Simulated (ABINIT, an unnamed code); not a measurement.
# Ag (Silver): electron-phonon coupling, part 2 of 6

Aim: phonons of metallic Ag (Silver) and how strongly they couple to the electrons.

ABINIT 10.8.3; DFT PBE, scalar-relativistic, plane waves, PseudoDojo norm-conserving pseudopotentials.

So far. Step 3 (Relaxing the cell and atoms): The volume changes by +4.6 % in this run and stands +4.6 % from the first cell. Step 4 (Self-consistent run for the response): The cell stands at -1.8 GPa: the relaxation ran with a smoothed and higher cutoff, and the difference is a stress of the finite basis. The relaxed cell has a = 4.148 Å (conventional setting).

**5. Zone-centre response**

At q = 0 one unit cell holds all displacements. The response is solved for single atoms along the cell's directions, and symmetry skips those that follow from others. The crystal is treated as a metal, which screens a static field, so no field response is asked.

Contents of dfpt_gamma.abi:

```

# common to the responses
getwfk_filepath "gso_WFK"
kptopt 2
nqpt 1
qpt 0.0 0.0 0.0
asr 0
chneut 0

# displacements
rfphon 1
rfatpol 1 1
rfdir 1 1 1
tolvrs 1.0d-10
prtwf 0
prtpot 1

# basis, mesh and filling
ecut 37.0
ngkpt 16 16 16
nshiftk 1
shiftk 0.0 0.0 0.0
istwfk *1
occopt 7
tsmear 0.01
nband 16
nstep 100
diemac 1000000.0
prtebands 0
prtgsr 0

# cell and atoms
acell 3*1.0 Angstrom
rprim 
    0.0 2.07390789 2.07390789
    2.07390789 0.0 2.07390789
    2.07390789 2.07390789 0.0
ntypat 1
znucl 47
natom 1
typat 1
xred 
    0.0 0.0 0.0
pp_dirpath "./pseudo"
pseudos "Ag.upf"
```

Started as:

```bash
$ OMP_NUM_THREADS=1 mpirun -n 16 abinit dfpt_gamma.abi > dfpt_gamma.log
```

Numbers of over 12 decimals in the logs are rounded to 6 here.

dfpt_gamma.abo, the main output file:

```text
[banners, grids, parts of the stress and lines that vanish by symmetry left out]
- input  file    -> dfpt_gamma.abi
- output file    -> dfpt_gamma.abo
- root for input  files -> dfpt_gammai
- root for output files -> dfpt_gammao

 Symmetries : space group Fm -3 m (#225); Bravais cF (face-center cubic)
================================================================================
 Values of the parameters that define the memory need of the present run (RF).
     intxc =       0      iscf =       7    lmnmax =       6     lnmax =       6
     mgfft =      32  mpssoang =       3    mqgrid =    3001     natom =       1
  nloc_mem =       1    nspden =       1   nspinor =       1    nsppol =       1
      nsym =      48    n1xccc =    2501    ntypat =       1    occopt =       7
   xclevel =       2
-    mband =          16        mffmem =           1         mkmem =         129
-   mkqmem =         129        mk1mem =         129           mpw =        1316
      nfft =       32768          nkpt =        2052
- my_mband =          16
================================================================================
================================================================================

--------------------------------------------------------------------------------
------------- Echo of variables that govern the present computation ------------
--------------------------------------------------------------------------------
-
- outvars: echo of selected default values
-   iomode0 =  0 , fftalg0 =312 , wfoptalg0 =  0
-
- outvars: echo of global parameters not present in the input file
-  max_nthreads =    1
-
 -outvars: echo values of preprocessed input variables --------
            acell      1.8897261259E+00  1.8897261259E+00  1.8897261259E+00 Bohr
              amu      1.07868200E+02
              asr           0
           chneut           0
             ecut      3.70000000E+01 Hartree
-          fftalg         312
           istwfk        1    0    0    0    0    0    0    0    1    0
                         0    0    0    0    0    0    0    0    0    0
                         0    0    0    0    0    0    0    0    0    0
                         0    0    0    0    0    0    0    0    0    0
                         0    0    0    0    0    0    0    0    0    0
                       outvar_i_n : Printing only first  50 k-points.
              ixc     -101130
              kpt      0.00000000E+00  0.00000000E+00  0.00000000E+00
                       6.25000000E-02  0.00000000E+00  0.00000000E+00
                       1.25000000E-01  0.00000000E+00  0.00000000E+00
                       1.87500000E-01  0.00000000E+00  0.00000000E+00
                       [...]
                       outvar_i_n : Printing only first  50 k-points.
           kptopt           2
         kptrlatt       16    0    0      0   16    0      0    0   16
          kptrlen      8.86795155E+01
P           mkmem         129
P          mkqmem         129
P          mk1mem         129
            natom           1
            nband          16
           nbdbuf           2
            ngfft          32      32      32
             nkpt        2052
             nqpt           1
            nstep         100
             nsym          48
           ntypat           1
              occ      2.000000  2.000000  2.000000  2.000000  2.000000  2.000000
                       2.000000  2.000000  2.000000  1.000000  0.000000  0.000000
                       0.000000  0.000000  0.000000  0.000000
                       2.000000  2.000000  2.000000  2.000000  2.000000  2.000000
                       [...]
                       prtocc : prtvol=0, do not print more k-points.
           occopt           7
        optdriver           1
        prtebands           0
           prtgsr           0
           prtpot           1
            prtwf           0
           rfphon           1
            rprim      0.0000000000E+00  2.0739078900E+00  2.0739078900E+00
                       2.0739078900E+00  0.0000000000E+00  2.0739078900E+00
                       2.0739078900E+00  2.0739078900E+00  0.0000000000E+00
          spgroup         225
           symrel      1  0  0   0  1  0   0  0  1      -1  0  0   0 -1  0   0  0 -1
                       0 -1  1   0 -1  0   1 -1  0       0  1 -1   0  1  0  -1  1  0
                      -1  0  0  -1  0  1  -1  1  0       1  0  0   1  0 -1   1 -1  0
                       0  1 -1   1  0 -1   0  0 -1       0 -1  1  -1  0  1   0  0  1
                       [...]
           tolvrs      1.00000000E-10
            typat      1
              wtk        0.00024    0.00049    0.00049    0.00049    0.00049    0.00049
                         0.00049    0.00049    0.00024    0.00049    0.00049    0.00049
                         0.00049    0.00049    0.00049    0.00049    0.00049    0.00049
                         0.00049    0.00049    0.00049    0.00049    0.00049    0.00049
                       [...]
                       outvars : Printing only first  50 k-points.
            znucl       47.00000

================================================================================

 chkinp: Checking input parameters for consistency.

================================================================================
== DATASET  1 ==================================================================
-   mpi_nproc: 16, omp_nthreads: 1 (-1 if OMP is not activated)

--- !DatasetInfo
iteration_state: {dtset: 1, }
dimensions: {natom: 1, nkpt: 2052, mband: 16, nsppol: 1, nspinor: 1, nspden: 1, mpw: 1316, }
cutoff_energies: {ecut:  37.0, pawecutdg:  -1.0, }
electrons: {nelect:   1.90000000E+01, charge:   0.00000000E+00, occopt:   7.00000000E+00, tsmear:   1.00000000E-02, }
meta: {optdriver: 1, rfphon: 1, }
...

 mkfilename: getwfk from: gso_WFK

 Real(R)+Recip(G) space primitive vectors, cartesian coordinates (Bohr,Bohr^-1):
 R(1)=  0.0000000  3.9191179  3.9191179  G(1)= -0.1275797  0.1275797  0.1275797
 R(2)=  3.9191179  0.0000000  3.9191179  G(2)=  0.1275797 -0.1275797  0.1275797
 R(3)=  3.9191179  3.9191179  0.0000000  G(3)=  0.1275797  0.1275797 -0.1275797
 Unit cell volume ucvol=  1.2039127E+02 bohr^3
 Angles (23,13,12)=  6.00000000E+01  6.00000000E+01  6.00000000E+01 degrees
 setup1 : take into account q-point for computing boxcut.

 getcut: wavevector=  0.0000  0.0000  0.0000  ngfft=  32  32  32
         ecut(hartree)=     37.000   => boxcut(ratio)=   2.10853

--- Pseudopotential description ------------------------------------------------
- pspini: atom type   1  psp file is ./pseudo/Ag.upf

   5.23596048E+02                                ecore*ucvol(ha*bohr**3)
--------------------------------------------------------------------------------

 ==>  initialize data related to q vector <==

 The list of irreducible perturbations for this q vector is:
    1)    idir= 1    ipert=   1

================================================================================

 The perturbation idir=   2  ipert=   1 is
 symmetric of a previously calculated perturbation.
 So, its SCF calculation is not needed.

 The perturbation idir=   3  ipert=   1 is
 symmetric of a previously calculated perturbation.
 So, its SCF calculation is not needed.

--------------------------------------------------------------------------------
 Perturbation wavevector (in red.coord.)   0.000000  0.000000  0.000000
 Perturbation : displacement of atom   1   along direction   1
 Found     4 symmetries that leave the perturbation invariant.
 symkpt : the number of k-points, thanks to the symmetries,
 is reduced to   621 .

--------------------------------------------------------------------------------

--------------------------------------------------------------------------------

 dfpt_looppert : total number of electrons, from k and k+q
  fully or partially occupied states are    1.900000E+01 and    1.900000E+01.
 Initialisation of the first-order wave-functions :
  ireadwf=   0

--- !BeginCycle
iteration_state: {dtset: 1, }
solver: {iscf: 7, nstep: 100, nline: 4, wfoptalg: 0, }
tolerances: {tolvrs: 1.00E-10, }
...

     iter   2DEtotal(Ha)        deltaE(Ha) residm    vres2
-ETOT  1  0.886552     -6.489E+03 3.178E+01 4.249E+02
 ETOT  2  8.33362956007022E-03 -8.782E-01 2.225E-02 2.156E+01
 ETOT  3  3.67836178952530E-04 -7.966E-03 1.949E-04 1.814E-01
 ETOT  4  3.20006212746193E-04 -4.783E-05 2.237E-06 1.237E-02
 ETOT  5  3.10841099121717E-04 -9.165E-06 1.207E-07 4.832E-04
 ETOT  6  3.10761302785068E-04 -7.980E-08 1.450E-09 1.307E-04
 ETOT  7  3.10701623561727E-04 -5.968E-08 6.683E-11 1.274E-05
 ETOT  8  3.10695277107698E-04 -6.346E-09 1.229E-11 7.444E-09
 ETOT  9  3.10695278926687E-04  1.819E-12 1.561E-13 7.166E-11

 At SCF step    9       vres2   =  7.17E-11 < tolvrs=  1.00E-10 =>converged.
================================================================================

 ----iterations are completed or convergence reached----

 Mean square residual over all n,k,spin=   13.514E-16; max=  15.615E-14

 Thirteen components of 2nd-order total energy (hartree) are
 1,2,3: 0th-order hamiltonian combined with 1st-order wavefunctions
     kin0=   7.06590448E+03 eigvalue=   1.53879757E+02  local=  -3.84191779E+03
 4,5,6: 1st-order hamiltonian combined with 1st and 0th-order wfs
 loc psp =  -7.11514753E+03  Hartree=   2.05848590E+03     xc=  -3.38755001E+02
 note that "loc psp" includes a xc core correction that could be resolved
 7,8,9: eventually, occupation + non-local contributions
    edocc=   2.45402238E+02     enl0=   1.14659461E+03   enl1=  -5.86404085E+03
 1-9 gives the relaxation energy (to be shifted if some occ is /=2.0)
   erelax=  -6.48959418E+03
 10,11,12 Non-relaxation  contributions : frozen-wavefunctions and Ewald
 fr.local=   3.64451817E+03 fr.nonlo=   2.93202109E+03  Ewald=   0.00000000E+00
 13,14 Frozen wf xc core corrections (1) and (2)
 frxc 1  =  -6.49552054E+02  frxc 2 =   5.62607287E+02
 Resulting in :
 2DEtotal=    0.3106952789E-03 Ha. Also 2DEtotal=    0.845444923968E-02 eV
    (2DErelax=   -6.4895941791E+03 Ha. 2DEnonrelax=    6.4895944898E+03 Ha)
    (  non-var. 2DEtotal :    3.0447364122E-04 Ha)

================================================================================

 ---- first-order wavefunction calculations are completed ----

 ==> Compute Derivative Database <==

  2nd-order matrix (non-cartesian coordinates, masses not included,
   asr not included )
     j1       j2             matrix element
  dir pert dir pert     real part     imaginary part

   1    1   1    1         0.0003044838         0.0000000000
   1    1   2    1         0.0001522419         0.0000000000
   1    1   3    1         0.0001522419         0.0000000000
   1    1   2    3         0.0000000000         0.0000000000
   1    1   3    3         0.0000000000         0.0000000000

   2    1   1    1         0.0001522419         0.0000000000
   2    1   2    1         0.0003044838         0.0000000000
   2    1   3    1         0.0001522419         0.0000000000
   2    1   1    3         0.0000000000         0.0000000000
   2    1   3    3         0.0000000000         0.0000000000

   3    1   1    1         0.0001522419         0.0000000000
   3    1   2    1         0.0001522419         0.0000000000
   3    1   3    1         0.0003044838         0.0000000000
   3    1   1    3         0.0000000000         0.0000000000
   3    1   2    3         0.0000000000         0.0000000000

   1    3   2    1         0.0000000000         0.0000000000
   1    3   3    1         0.0000000000         0.0000000000

   2    3   1    1         0.0000000000         0.0000000000
   2    3   3    1         0.0000000000         0.0000000000

   3    3   1    1         0.0000000000         0.0000000000
   3    3   2    1         0.0000000000         0.0000000000

  Dynamical matrix, in cartesian coordinates,
   if specified in the inputs, asr has been imposed
     j1       j2             matrix element
  dir pert dir pert     real part    imaginary part

   1    1   1    1         0.0000099119         0.0000000000
   1    1   2    1        -0.0000000000         0.0000000000
   1    1   3    1        -0.0000000000         0.0000000000

   2    1   1    1        -0.0000000000         0.0000000000
   2    1   2    1         0.0000099119         0.0000000000
   2    1   3    1        -0.0000000000         0.0000000000

   3    1   1    1        -0.0000000000         0.0000000000
   3    1   2    1         0.0000000000         0.0000000000
   3    1   3    1         0.0000099119         0.0000000000

  Phonon wavevector (reduced coordinates) :  0.00000  0.00000  0.00000
 Phonon energies in Hartree :
   7.099896E-06  7.099897E-06  7.099897E-06
 Phonon frequencies in cm-1    :
-  1.558247E+00  1.558247E+00  1.558247E+00

== END DATASET(S) ==============================================================
================================================================================

 -outvars: echo values of variables after computation
            acell      1.8897261259E+00  1.8897261259E+00  1.8897261259E+00 Bohr
           etotal      3.1069527893E-04
            fcart      0.0000000000E+00  0.0000000000E+00  0.0000000000E+00
           strten      0.0000000000E+00  0.0000000000E+00  0.0000000000E+00
================================================================================
```

With one atom there are acoustic modes alone, which should vanish; they come out at 1.56 cm⁻¹ in size, the error that the sum rule removes later.

**6. Phonons on a q mesh**

Linear response treats each wavevector of the 4×4×4 mesh in the unit cell; the first-order potentials are kept for the electron-phonon matrix elements.

Contents of dfpt_q.abi:

```
ndtset 7

# wavevectors
qpt1 0.25 0.0 0.0
qpt2 0.5 0.0 0.0
qpt3 0.25 0.25 0.0
qpt4 0.5 0.25 0.0
qpt5 -0.25 0.25 0.0
qpt6 0.5 0.5 0.0
qpt7 -0.25 0.5 0.25

# displacements
getwfk_filepath "gso_WFK"
getwfq_filepath "gso_WFK"
kptopt 3
nqpt 1
rfphon 1
rfatpol 1 1
rfdir 1 1 1
tolvrs 1.0d-10
prtwf 0
prtpot 1

# basis, mesh and filling
ecut 37.0
ngkpt 16 16 16
nshiftk 1
shiftk 0.0 0.0 0.0
istwfk *1
occopt 7
tsmear 0.01
nband 16
nstep 100
diemac 1000000.0
prtebands 0
prtgsr 0

# cell and atoms
acell 3*1.0 Angstrom
rprim 
    0.0 2.07390789 2.07390789
    2.07390789 0.0 2.07390789
    2.07390789 2.07390789 0.0
ntypat 1
znucl 47
natom 1
typat 1
xred 
    0.0 0.0 0.0
pp_dirpath "./pseudo"
pseudos "Ag.upf"
```

Started as:

```bash
$ OMP_NUM_THREADS=1 mpirun -n 16 abinit dfpt_q.abi > dfpt_q.log
```

dfpt_q.abo, the main output file:

```text
[banners, grids, parts of the stress and lines that vanish by symmetry left out]
- input  file    -> dfpt_q.abi
- output file    -> dfpt_q.abo
- root for input  files -> dfpt_qi
[...]
DATASET    1 : space group Fm -3 m (#225); Bravais cF (face-center cubic)
[...]
nfft =       32768          nkpt =        4096
[...]
DATASET    2 : space group Fm -3 m (#225); Bravais cF (face-center cubic)
[...]
nfft =       32768          nkpt =        4096
[...]
DATASET    3 : space group Fm -3 m (#225); Bravais cF (face-center cubic)
[...]
nfft =       32768          nkpt =        4096
[...]
DATASET    4 : space group Fm -3 m (#225); Bravais cF (face-center cubic)
[...]
nfft =       32768          nkpt =        4096
[...]
DATASET    5 : space group Fm -3 m (#225); Bravais cF (face-center cubic)
[...]
nfft =       32768          nkpt =        4096
[...]
DATASET    6 : space group Fm -3 m (#225); Bravais cF (face-center cubic)
[...]
nfft =       32768          nkpt =        4096
[...]
DATASET    7 : space group Fm -3 m (#225); Bravais cF (face-center cubic)
[...]
nfft =       32768          nkpt =        4096
[...]
== DATASET  1 ==================================================================
[...]
cutoff_energies: {ecut:  37.0, pawecutdg:  -1.0, }
[...]
Perturbation : displacement of atom   1   along direction   1
[...]
-ETOT  1   2.008396     -7.233E+03 5.489E+00 4.354E+02
 ETOT  2   1.251727     -7.567E-01 9.391E-03 1.255E+03
 ETOT  3   1.205199     -4.653E-02 1.252E-04 2.382E+01
 ETOT  4   1.201607     -3.592E-03 4.980E-06 2.633E+01
 ETOT  5   1.199483     -2.123E-03 6.668E-07 2.609E-02
[...]
At SCF step   12       vres2   =  2.48E-11 < tolvrs=  1.00E-10 =>converged.
[...]
Perturbation : displacement of atom   1   along direction   2
[...]
-ETOT  1   1.190695     -6.515E+03 3.180E+01 4.427E+02
[...]
At SCF step   10       vres2   =  5.76E-12 < tolvrs=  1.00E-10 =>converged.
[...]
Phonon wavevector (reduced coordinates) :  0.25000  0.00000  0.00000
 Phonon energies in Hartree :
[...]
Phonon frequencies in cm-1    :
-  4.868655E+01  4.868655E+01  1.147263E+02
[...]
== DATASET  2 ==================================================================
[...]
cutoff_energies: {ecut:  37.0, pawecutdg:  -1.0, }
[...]
Perturbation : displacement of atom   1   along direction   1
[...]
-ETOT  1   3.065152     -7.205E+03 5.072E+00 2.351E+02
[...]
At SCF step   11       vres2   =  1.35E-11 < tolvrs=  1.00E-10 =>converged.
[...]
Perturbation : displacement of atom   1   along direction   2
[...]
-ETOT  1   1.516849     -6.541E+03 3.177E+01 4.450E+02
[...]
At SCF step    9       vres2   =  2.90E-11 < tolvrs=  1.00E-10 =>converged.
[...]
Phonon wavevector (reduced coordinates) :  0.50000  0.00000  0.00000
 Phonon energies in Hartree :
[...]
Phonon frequencies in cm-1    :
-  7.062492E+01  7.062492E+01  1.581645E+02
[...]
== DATASET  3 ==================================================================
[...]
cutoff_energies: {ecut:  37.0, pawecutdg:  -1.0, }
[...]
Perturbation : displacement of atom   1   along direction   1
[...]
-ETOT  1   2.044477     -7.021E+03 3.054E+01 1.023E+03
[...]
Phonon wavevector (reduced coordinates) :  0.25000  0.25000  0.00000
 Phonon energies in Hartree :
[...]
Phonon frequencies in cm-1    :
-  7.382354E+01  7.382354E+01  1.159699E+02
[...]
== DATASET  4 ==================================================================
[...]
cutoff_energies: {ecut:  37.0, pawecutdg:  -1.0, }
[...]
Perturbation : displacement of atom   1   along direction   1
[...]
-ETOT  1   3.004798     -7.102E+03 3.012E+01 1.723E+02
[...]
Perturbation : displacement of atom   1   along direction   2
[...]
-ETOT  1   2.181389     -6.761E+03 2.993E+01 3.118E+02
[...]
Perturbation : displacement of atom   1   along direction   3
[...]
-ETOT  1   1.873042     -6.606E+03 3.182E+01 4.678E+02
[...]
Phonon wavevector (reduced coordinates) :  0.50000  0.25000  0.00000
 Phonon energies in Hartree :
[...]
Phonon frequencies in cm-1    :
-  8.857981E+01  1.024270E+02  1.457547E+02
[...]
== DATASET  5 ==================================================================
[...]
cutoff_energies: {ecut:  37.0, pawecutdg:  -1.0, }
[...]
Perturbation : displacement of atom   1   along direction   1
[...]
-ETOT  1   2.212322     -6.842E+03 3.114E+01 2.769E+02
[...]
Perturbation : displacement of atom   1   along direction   3
[...]
-ETOT  1   1.504682     -6.543E+03 3.183E+01 4.502E+02
[...]
Phonon wavevector (reduced coordinates) : -0.25000  0.25000  0.00000
 Phonon energies in Hartree :
[...]
Phonon frequencies in cm-1    :
-  6.927634E+01  1.036658E+02  1.367276E+02
[...]
== DATASET  6 ==================================================================
[...]
cutoff_energies: {ecut:  37.0, pawecutdg:  -1.0, }
[...]
Perturbation : displacement of atom   1   along direction   1
[...]
-ETOT  1   2.994758     -6.972E+03 3.022E+01 2.461E+02
[...]
Phonon wavevector (reduced coordinates) :  0.50000  0.50000  0.00000
 Phonon energies in Hartree :
[...]
Phonon frequencies in cm-1    :
-  1.049638E+02  1.049638E+02  1.556432E+02
[...]
== DATASET  7 ==================================================================
[...]
cutoff_energies: {ecut:  37.0, pawecutdg:  -1.0, }
[...]
Perturbation : displacement of atom   1   along direction   1
[...]
-ETOT  1   2.458223     -6.837E+03 3.037E+01 2.148E+02
[...]
At SCF step   12       vres2   =  4.60E-13 < tolvrs=  1.00E-10 =>converged.
[...]
Perturbation : displacement of atom   1   along direction   2
[...]
-ETOT  1   2.839974     -6.945E+03 5.576E+00 1.266E+02
[...]
ETOT  9   2.096251      7.185E-11 1.587E-13 1.551E-10
 ETOT 10   2.096251     -8.822E-11 8.245E-15 7.043E-12
 At SCF step   10       vres2   =  7.04E-12 < tolvrs=  1.00E-10 =>converged.
[...]
Phonon wavevector (reduced coordinates) : -0.25000  0.50000  0.25000
 Phonon energies in Hartree :
[...]
Phonon frequencies in cm-1    :
-  1.001054E+02  1.292748E+02  1.292748E+02
[...]
fcart7     0.0000000000E+00  0.0000000000E+00  0.0000000000E+00
       
================================================================================
```

Numbers from this step:

```yaml
lowest_mode_on_the_q_mesh_acoustic_ones_at_the_zone_centre_apart: 48.69 cm⁻¹
```

Frequencies (cm⁻¹) before the sum rule at the irreducible wavevectors but Γ, which is solved apart; negative means imaginary. Frequencies by wavevector:

```
 q (fractions)  star  mode 1  mode 2  mode 3
      0.25 0 0     8   48.69   48.69   114.7
       0.5 0 0     4   70.62   70.62   158.2
   0.25 0.25 0     6   73.82   73.82     116
    0.5 0.25 0    24   88.58   102.4   145.8
  -0.25 0.25 0    12   69.28   103.7   136.7
     0.5 0.5 0     3     105     105   155.6
-0.25 0.5 0.25     6   100.1   129.3   129.3
```

(Part 2 of 6 ends here.)

[Host names and launcher messages were left out of these logs when they were recorded.]

[Logs are printed without paths, hosts, clocks, repeated set-up lines and the standing remarks that a program may print on its own settings, such as how far it seeks lower states.]

[Hosts, paths, dates, database ids (printed as entryN), source tags and the programs' standing remarks are cut or masked in the printed files.]
